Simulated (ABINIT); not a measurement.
## PbI2 (P-3m1): making up for missing bands

Can a closure trick stand in for empty bands in GW on PbI2 (P-3m1)?

Main program and level: ABINIT 10.8.3; PBE and many-body steps on it, plane waves.

**1. The structure**

The structure is trigonal, space group P-3m1 (No. 164). Conventional cell: a = 4.555 Å, b = 4.555 Å, c = 6.977 Å, α = 90.00°, β = 90.00°, γ = 120.00°. Nearest to Pb lie 6 I at 3.21 Å. Nearest to I lie 3 Pb at 3.21 Å. Farther neighbours and most contacts between anions are not listed.

The cell and positions come from the Crystallography Open Database and are kept as given unless a step says otherwise. Spin-orbit coupling is left out unless a step names it.

**2. Empty states on the mesh, 3×3×2 mesh, 309 bands**

This step: ABINIT 10.8.3; DFT, PBE, plane waves, norm-conserving pseudopotentials.

The sums over transitions need many empty states on a uniform mesh; this step solves for them.

run.abi reads:

```
acell 3*1.0 Angstrom
rprim 
  4.554999999978 0.000000000005 0.000000000000
  -2.277499999993 3.944745714217 0.000000000000
  0.000000000000 0.000000000000 6.977000000000
ntypat 2
znucl 82 53
natom 3
typat 1 2 2
xred 
  0.000000000000 0.000000000000 0.000000000000
  0.333333333333 0.666666666667 0.265000000000
  0.666666666667 0.333333333333 0.735000000000
pp_dirpath "pseudos"
pseudos "Pb.upf, I.upf"
ecut 31
ngkpt 3 3 2
nshiftk 1
shiftk 0 0 0
kptopt 1
chksymbreak 0
iscf -2
irdden 1
istwfk *1
nband 309
nbdbuf 28
tolwfr 1e-09
nstep 60
prtvol 0
indata_prefix "in"
outdata_prefix "out"
tmpdata_prefix "tmp"
```

Command:

```console
OMP_NUM_THREADS=1 mpirun -n 8 abinit run.abi > log
```

Numbers of over 12 decimals in the logs are rounded to 6 here.

The program printed:

```text
.Version 10.8.3 of ABINIT. v10.8.2 released Aug 2026.

 Symmetries : space group P-3 m 1 (#164); Bravais hP (primitive hexag.)
[... echo of the input left out ...]
== DATASET  1 ==================================================================
-   mpi_nproc: 8, omp_nthreads: 1 (-1 if OMP is not activated)
-    --> not optimal distribution: autoparal keyword recommended in input file <--

--- !DatasetInfo
iteration_state: {dtset: 1, }
dimensions: {natom: 3, nkpt: 6, mband: 309, nsppol: 1, nspinor: 1, nspden: 1, mpw: 7018, }
cutoff_energies: {ecut:  31.0, pawecutdg:  -1.0, }
[...]
3.39191    3.40163    3.41331    3.41331    3.45669    3.47517    3.49993    3.49993
   3.50983    3.50983    3.51642    3.51642    3.55211    3.55419    3.55421    3.57796
   3.57808    3.58429    3.63709    3.64368    3.66564
 prteigrs : prtvol=0 or 1, do not print more k-points.

== END DATASET(S) ==============================================================
================================================================================

 -outvars: echo values of variables after computation  --------
            nband         309
             nkpt           6
          spgroup         164
 [... the other variables as echoed above ...]

 Calculation completed.
```

It took 3.1 min on 8 MPI ranks of Intel Xeon Platinum 8259CL at 2.50GHz (Skylake/Cascade Lake), shared host; peak memory 0.84 GiB; 25 min of CPU time.

Numbers from this step:

```yaml
gap: 2.221 eV
k_of_the_valence_top: 0, 0, 0.5
k_of_the_conduction_bottom: 0, 0, 0.5
least_direct_gap: 2.221 eV
k_points_computed: 6
lowest_point_of_the_top_converged_band_above_the_valence_top: 89.8055 eV
```

On this mesh the gap is 2.221 eV.

The density comes from a self-consistent run that is not shown.

**3. Screening, 3×3×2 mesh, 281 bands, screening to 152.4 eV**

The RPA dielectric matrix is built and inverted for each q.

This step: RPA screening on PBE, plane waves, norm-conserving pseudopotentials.

Changes to run.abi since step 2:

```diff
@@ -21,10 +21,11 @@
 chksymbreak 0
-iscf -2
-irdden 1
 istwfk *1
-nband 309
-nbdbuf 28
-tolwfr 1e-09
-nstep 60
-prtvol 0
+occopt 1
+irdwfk 1
+optdriver 3
+nband 281
+ecuteps 5.6
+inclvkb 2
+awtr 1
+symchi 1
 indata_prefix "in"
```

The program printed:

```text
.Version 10.8.3 of ABINIT. v10.8.2 released Aug 2026.

 Symmetries : space group P-3 m 1 (#164); Bravais hP (primitive hexag.)
[... echo of the input left out ...]
== DATASET  1 ==================================================================
-   mpi_nproc: 8, omp_nthreads: 1 (-1 if OMP is not activated)

--- !DatasetInfo
iteration_state: {dtset: 1, }
dimensions: {natom: 3, nkpt: 6, mband: 281, nsppol: 1, nspinor: 1, nspden: 1, mpw: 7018, }
cutoff_energies: {ecut:  31.0, pawecutdg:  -1.0, }
electrons: {nelect:   2.80000000E+01, charge:   0.00000000E+00, occopt:   1.00000000E+00, tsmear:   1.00000000E-02, }

 SCREENING: Calculation of the susceptibility and dielectric matrices

 Based on a program developped by R.W. Godby, V. Olevano, G. Onida, and L. Reining.
 Incorporated in ABINIT by V. Olevano, G.-M. Rignanese, and M. Torrent.
.Using double precision arithmetic ; gwpc =  8

[... cell and pseudopotentials left out ...]
--------------------------------------------------------------------------------

 ==== K-mesh for the wavefunctions ====
 Number of points in the irreducible wedge :     6
[... list of points left out ...]
 Together with 12 symmetry operations and time-reversal symmetry
 yields    18 points in the full Brillouin Zone.

 ==== Q-mesh for the screening function ====
 Number of points in the irreducible wedge :     6
[... list of points left out ...]
 Together with 12 symmetry operations and time-reversal symmetry
 yields    18 points in the full Brillouin Zone.

 setmesh: FFT mesh size selected  =    27x   27x   48
          total number of points  =        34992

 vcoul_init : cutoff-mode = AUXILIARY_FUNCTION
 q-points for optical limit:   1
     1)      0.000010    0.000020    0.000030

- screening: taking advantage of time-reversal symmetry
- Maximum band index for partially occupied states nbvw = 14
- Remaining bands to be divided among processors   nbcw = 267
- Number of bands treated by each node ~33

 Number of electrons calculated from density =   28.0000; Expected =   28.0000
 average of density, n =  0.033097
 r_s =    1.9322
 omega_plasma =   17.5488 [eV]

 calculating chi0 at frequencies [eV] :
  1    0.000000E+00    0.000000E+00
  2    0.000000E+00    1.754883E+01

--------------------------------------------------------------------------------
  q-point number  1        q = ( 0.000000, 0.000000, 0.000000) [r.l.u.]
--------------------------------------------------------------------------------
[... chi0 elements left out ...]
 For q-point:  0.000010 0.000020 0.000030
  dielectric constant =   6.1388
  dielectric constant without local fields =   7.6806

  Average fulfillment of the sum rule on Im[epsilon] for q-point    1 :    114.37  [%]
[... wings left out ...]
  q-point number  2        q = ( 0.333333, 0.000000, 0.000000) [r.l.u.]
--------------------------------------------------------------------------------
[... chi0 elements left out ...]
  Average fulfillment of the sum rule on Im[epsilon] for q-point    2 :    122.38  [%]

 [... 4 further q-points ...]
```

Run time: 75 s. Hardware: 8 MPI ranks; peak memory 2.4 GiB.

This step gave:

* ε∞ with local fields, on this mesh, along the program's q direction: 6.139
* the same without local fields: 7.681
* plasma frequency: 17.55 eV
* plane waves in the screening matrix: 537

Local fields lower ε∞ by 20 %. On a Γ-centred mesh this coarse the value itself is usually too large, while a short band sum pulls it down.

**4. 281 bands**

The self-energy is evaluated for the states that the input lists, and the levels follow from it, in one-shot runs by the linearised quasiparticle equation.

This step: G0W0 on PBE, plane waves, norm-conserving pseudopotentials.

Changes to run.abi since step 3:

```diff
@@ -24,8 +24,17 @@
 irdwfk 1
-optdriver 3
+optdriver 4
 nband 281
+gwcalctyp 0
+ecutsigx 31
+symsigma 1
+nkptgw 2
+kptgw 
+  0.0000000000 0.0000000000 0.5000000000
+  0.0000000000 0.0000000000 0.0000000000
+bdgw 
+  12 17
+  12 17
 ecuteps 5.6
-inclvkb 2
-awtr 1
-symchi 1
+irdscr 1
+ppmodel 1
 indata_prefix "in"
```

The program printed:

```text
.Version 10.8.3 of ABINIT. v10.8.2 released Aug 2026.

 Symmetries : space group P-3 m 1 (#164); Bravais hP (primitive hexag.)
[... echo of the input left out ...]
== DATASET  1 ==================================================================
-   mpi_nproc: 8, omp_nthreads: 1 (-1 if OMP is not activated)

--- !DatasetInfo
iteration_state: {dtset: 1, }
dimensions: {natom: 3, nkpt: 6, mband: 281, nsppol: 1, nspinor: 1, nspden: 1, mpw: 7018, }
cutoff_energies: {ecut:  31.0, pawecutdg:  -1.0, }
electrons: {nelect:   2.80000000E+01, charge:   0.00000000E+00, occopt:   1.00000000E+00, tsmear:   1.00000000E-02, }

 SIGMA: Calculation of the GW corrections

 Based on a program developped by R.W. Godby, V. Olevano, G. Onida, and L. Reining.
 Incorporated in ABINIT by V. Olevano, G.-M. Rignanese, and M. Torrent.
.Using double precision arithmetic ; gwpc =  8

[... cell and pseudopotentials left out ...]
--------------------------------------------------------------------------------

 ==== K-mesh for the wavefunctions ====
 Number of points in the irreducible wedge :     6
[... list of points left out ...]
 Together with 12 symmetry operations and time-reversal symmetry
 yields    18 points in the full Brillouin Zone.

 ==== Q-mesh for screening function ====
 Number of points in the irreducible wedge :     6
[... list of points left out ...]
 Together with 12 symmetry operations and time-reversal symmetry
 yields    18 points in the full Brillouin Zone.

 vcoul_init : cutoff-mode = AUXILIARY_FUNCTION
 q-points for optical limit:   1
     1)      0.000010    0.000020    0.000030
 setmesh: FFT mesh size selected  =    40x   40x   72
          total number of points  =       115200

 Number of electrons calculated from density =   28.0000; Expected =   28.0000
 average of density, n =  0.033097
 r_s =    1.9322
 omega_plasma =   17.5488 [eV]

 === KS Band Gaps ===
  >>>> For spin  1
   Minimum direct gap =   2.2206 [eV], located at k-point      :   0.0000  0.0000  0.5000
   Fundamental gap    =   2.2206 [eV], Top of valence bands at :   0.0000  0.0000  0.5000
                                       Bottom of conduction at :   0.0000  0.0000  0.5000
 SIGMA fundamental parameters:
 PLASMON POLE MODEL  1
 number of plane-waves for SigmaX                 6957
 number of plane-waves for SigmaC and W            537
 number of plane-waves for wavefunctions          6957
 number of bands                                   281
 number of independent spin polarizations            1
 number of spinorial components                      1
 number of k-points in IBZ                           6
 number of q-points in IBZ                           6
 number of symmetry operations                      12
 number of k-points in BZ                           18
 number of q-points in BZ                           18
 number of frequencies for dSigma/dE                 9
 frequency step for dSigma/dE [eV]                0.25
 number of omega for Sigma on real axis              0
 max omega for Sigma on real axis  [eV]           0.00
 zcut for avoiding poles [eV]                     0.10

 EPSILON^-1 parameters (SCR file):
 dimension of the eps^-1 matrix on file            537
 dimension of the eps^-1 matrix used               537
 number of plane-waves for wavefunctions          6957
 number of bands                                   281
 number of q-points in IBZ                           6
 number of frequencies                               2
 number of real frequencies                          1
 number of imag frequencies                          1

 matrix elements of self-energy operator (all in [eV])

 Perturbative Calculation

--- !SelfEnergy_ee
iteration_state: {dtset: 1, }
kpoint     : [   0.000,    0.000,    0.500, ]
spin       : 1
KS_gap     :    2.221
QP_gap     :    2.914
Delta_QP_KS:    0.694
data: !SigmaeeData |
     Band     E0 <VxcDFT>   SigX SigC(E0)      Z dSigC/dE  Sig(E)    E-E0       E
       12   0.543 -11.450 -14.019   1.713   0.778  -0.286 -12.116  -0.666  -0.123
       13   0.543 -11.450 -14.019   1.713   0.778  -0.286 -12.116  -0.666  -0.123
       14   1.299 -11.859 -13.771   1.101   0.786  -0.273 -12.496  -0.637   0.662
       15   3.520  -8.922  -5.802  -3.050   0.808  -0.237  -8.865   0.057   3.576
       16   4.474 -10.002  -6.950  -2.971   0.801  -0.248  -9.937   0.065   4.539
       17   4.474 -10.002  -6.950  -2.971   0.801  -0.248  -9.937   0.065   4.539

--- !SelfEnergy_ee
iteration_state: {dtset: 1, }
kpoint     : [   0.000,    0.000,    0.000, ]
spin       : 1
KS_gap     :    3.170
QP_gap     :    3.948
Delta_QP_KS:    0.779
data: !SigmaeeData |
     Band     E0 <VxcDFT>   SigX SigC(E0)      Z dSigC/dE  Sig(E)    E-E0       E
[...]
15   3.762  -9.089  -5.925  -3.056   0.805  -0.242  -9.002   0.087   3.849
       16   4.664 -10.191  -7.064  -3.021   0.799  -0.251 -10.107   0.084   4.748
       17   4.664 -10.191  -7.064  -3.021   0.799  -0.251 -10.107   0.084   4.748

== END DATASET(S) ==============================================================
================================================================================

 -outvars: echo values of variables after computation  --------
           etotal      0.0000000000E+00
            nband         281
             nkpt           6
          spgroup         164
 [... the other variables as echoed above ...]

 Calculation completed.
```

It took 46 s on 8 MPI ranks; peak memory 2.7 GiB.

Numbers from this step:

| Item | Value |
| --- | --- |
| G0W0 gap on the points computed | 2.914 eV |
| starting gap on the mesh | 2.221 eV |
| k of the valence top | 0, 0, 0.5 |
| k of the conduction bottom | 0, 0, 0.5 |
| Z at the valence top | 0.786 |
| Z at the conduction bottom | 0.808 |
| least direct G0W0 gap on the computed points | 2.914 eV |

The gap on the mesh goes from 2.22 eV to 2.91 eV, a correction of +0.69 eV.

**5. Screening, 3×3×2 mesh, 37 bands, screening to 152.4 eV**

This step: RPA screening on PBE, plane waves, norm-conserving pseudopotentials.

Changes to run.abi since step 4:

```diff
@@ -24,17 +24,8 @@
 irdwfk 1
-optdriver 4
-nband 281
-gwcalctyp 0
-ecutsigx 31
-symsigma 1
-nkptgw 2
-kptgw 
-  0.0000000000 0.0000000000 0.5000000000
-  0.0000000000 0.0000000000 0.0000000000
-bdgw 
-  12 17
-  12 17
+optdriver 3
+nband 37
 ecuteps 5.6
-irdscr 1
-ppmodel 1
+inclvkb 2
+awtr 1
+symchi 1
 indata_prefix "in"
```

The program printed:

```text
.Version 10.8.3 of ABINIT. v10.8.2 released Aug 2026.

 Symmetries : space group P-3 m 1 (#164); Bravais hP (primitive hexag.)
[... echo of the input left out ...]
== DATASET  1 ==================================================================
-   mpi_nproc: 8, omp_nthreads: 1 (-1 if OMP is not activated)

--- !DatasetInfo
iteration_state: {dtset: 1, }
dimensions: {natom: 3, nkpt: 6, mband: 37, nsppol: 1, nspinor: 1, nspden: 1, mpw: 7018, }
cutoff_energies: {ecut:  31.0, pawecutdg:  -1.0, }
electrons: {nelect:   2.80000000E+01, charge:   0.00000000E+00, occopt:   1.00000000E+00, tsmear:   1.00000000E-02, }

 SCREENING: Calculation of the susceptibility and dielectric matrices

 Based on a program developped by R.W. Godby, V. Olevano, G. Onida, and L. Reining.
 Incorporated in ABINIT by V. Olevano, G.-M. Rignanese, and M. Torrent.
.Using double precision arithmetic ; gwpc =  8

[... cell and pseudopotentials left out ...]
--------------------------------------------------------------------------------

 ==== K-mesh for the wavefunctions ====
 Number of points in the irreducible wedge :     6
[... list of points left out ...]
 Together with 12 symmetry operations and time-reversal symmetry
 yields    18 points in the full Brillouin Zone.

 ==== Q-mesh for the screening function ====
 Number of points in the irreducible wedge :     6
[... list of points left out ...]
 Together with 12 symmetry operations and time-reversal symmetry
 yields    18 points in the full Brillouin Zone.

 setmesh: FFT mesh size selected  =    27x   27x   48
          total number of points  =        34992

 vcoul_init : cutoff-mode = AUXILIARY_FUNCTION
 q-points for optical limit:   1
     1)      0.000010    0.000020    0.000030

- screening: taking advantage of time-reversal symmetry
- Maximum band index for partially occupied states nbvw = 14
- Remaining bands to be divided among processors   nbcw = 23
- Number of bands treated by each node ~2

 Number of electrons calculated from density =   28.0000; Expected =   28.0000
 average of density, n =  0.033097
 r_s =    1.9322
 omega_plasma =   17.5488 [eV]

 calculating chi0 at frequencies [eV] :
  1    0.000000E+00    0.000000E+00
  2    0.000000E+00    1.754883E+01

--------------------------------------------------------------------------------
  q-point number  1        q = ( 0.000000, 0.000000, 0.000000) [r.l.u.]
--------------------------------------------------------------------------------
[... chi0 elements left out ...]
 For q-point:  0.000010 0.000020 0.000030
  dielectric constant =   6.0828
  dielectric constant without local fields =   7.5909

  Average fulfillment of the sum rule on Im[epsilon] for q-point    1 :     41.80  [%]
[... wings left out ...]
  q-point number  2        q = ( 0.333333, 0.000000, 0.000000) [r.l.u.]
--------------------------------------------------------------------------------
[... chi0 elements left out ...]
  Average fulfillment of the sum rule on Im[epsilon] for q-point    2 :     54.34  [%]

 [... 4 further q-points ...]
```

It took 10 s on 8 MPI ranks; peak memory 1.4 GiB.

This step gave:

| Item | Value |
| --- | --- |
| ε∞ with local fields, on this mesh, along the program's q direction | 6.083 |
| the same without local fields | 7.591 |
| plasma frequency | 17.55 eV |
| plane waves in the screening matrix | 537 |

[end of part 1 of 2]

[Paths, hosts, dates, memory and timing lines, banners, echoed tables and standing remarks are left out of the program output.]

[Logs are printed without paths, hosts, clocks, repeated set-up lines and the standing remarks that a program may print on its own settings, such as how far it seeks lower states.]

[Runs of the session that timed out or met a known fault of the program may be left out.]

[Hosts, paths, dates, database ids (printed as entryN), source tags and the programs' standing remarks are cut or masked in the printed files.]

[G0W0 gaps are taken among the corrected bands and points alone; a level outside them can change the order at an edge.]

[Where the unnamed code stands beside ABINIT at settings called matched, ABINIT's density can come from a denser mesh and the files from another edition; pairs whose starting gaps differed by over 0.03 eV were left out, so agreement reads better than it is.]
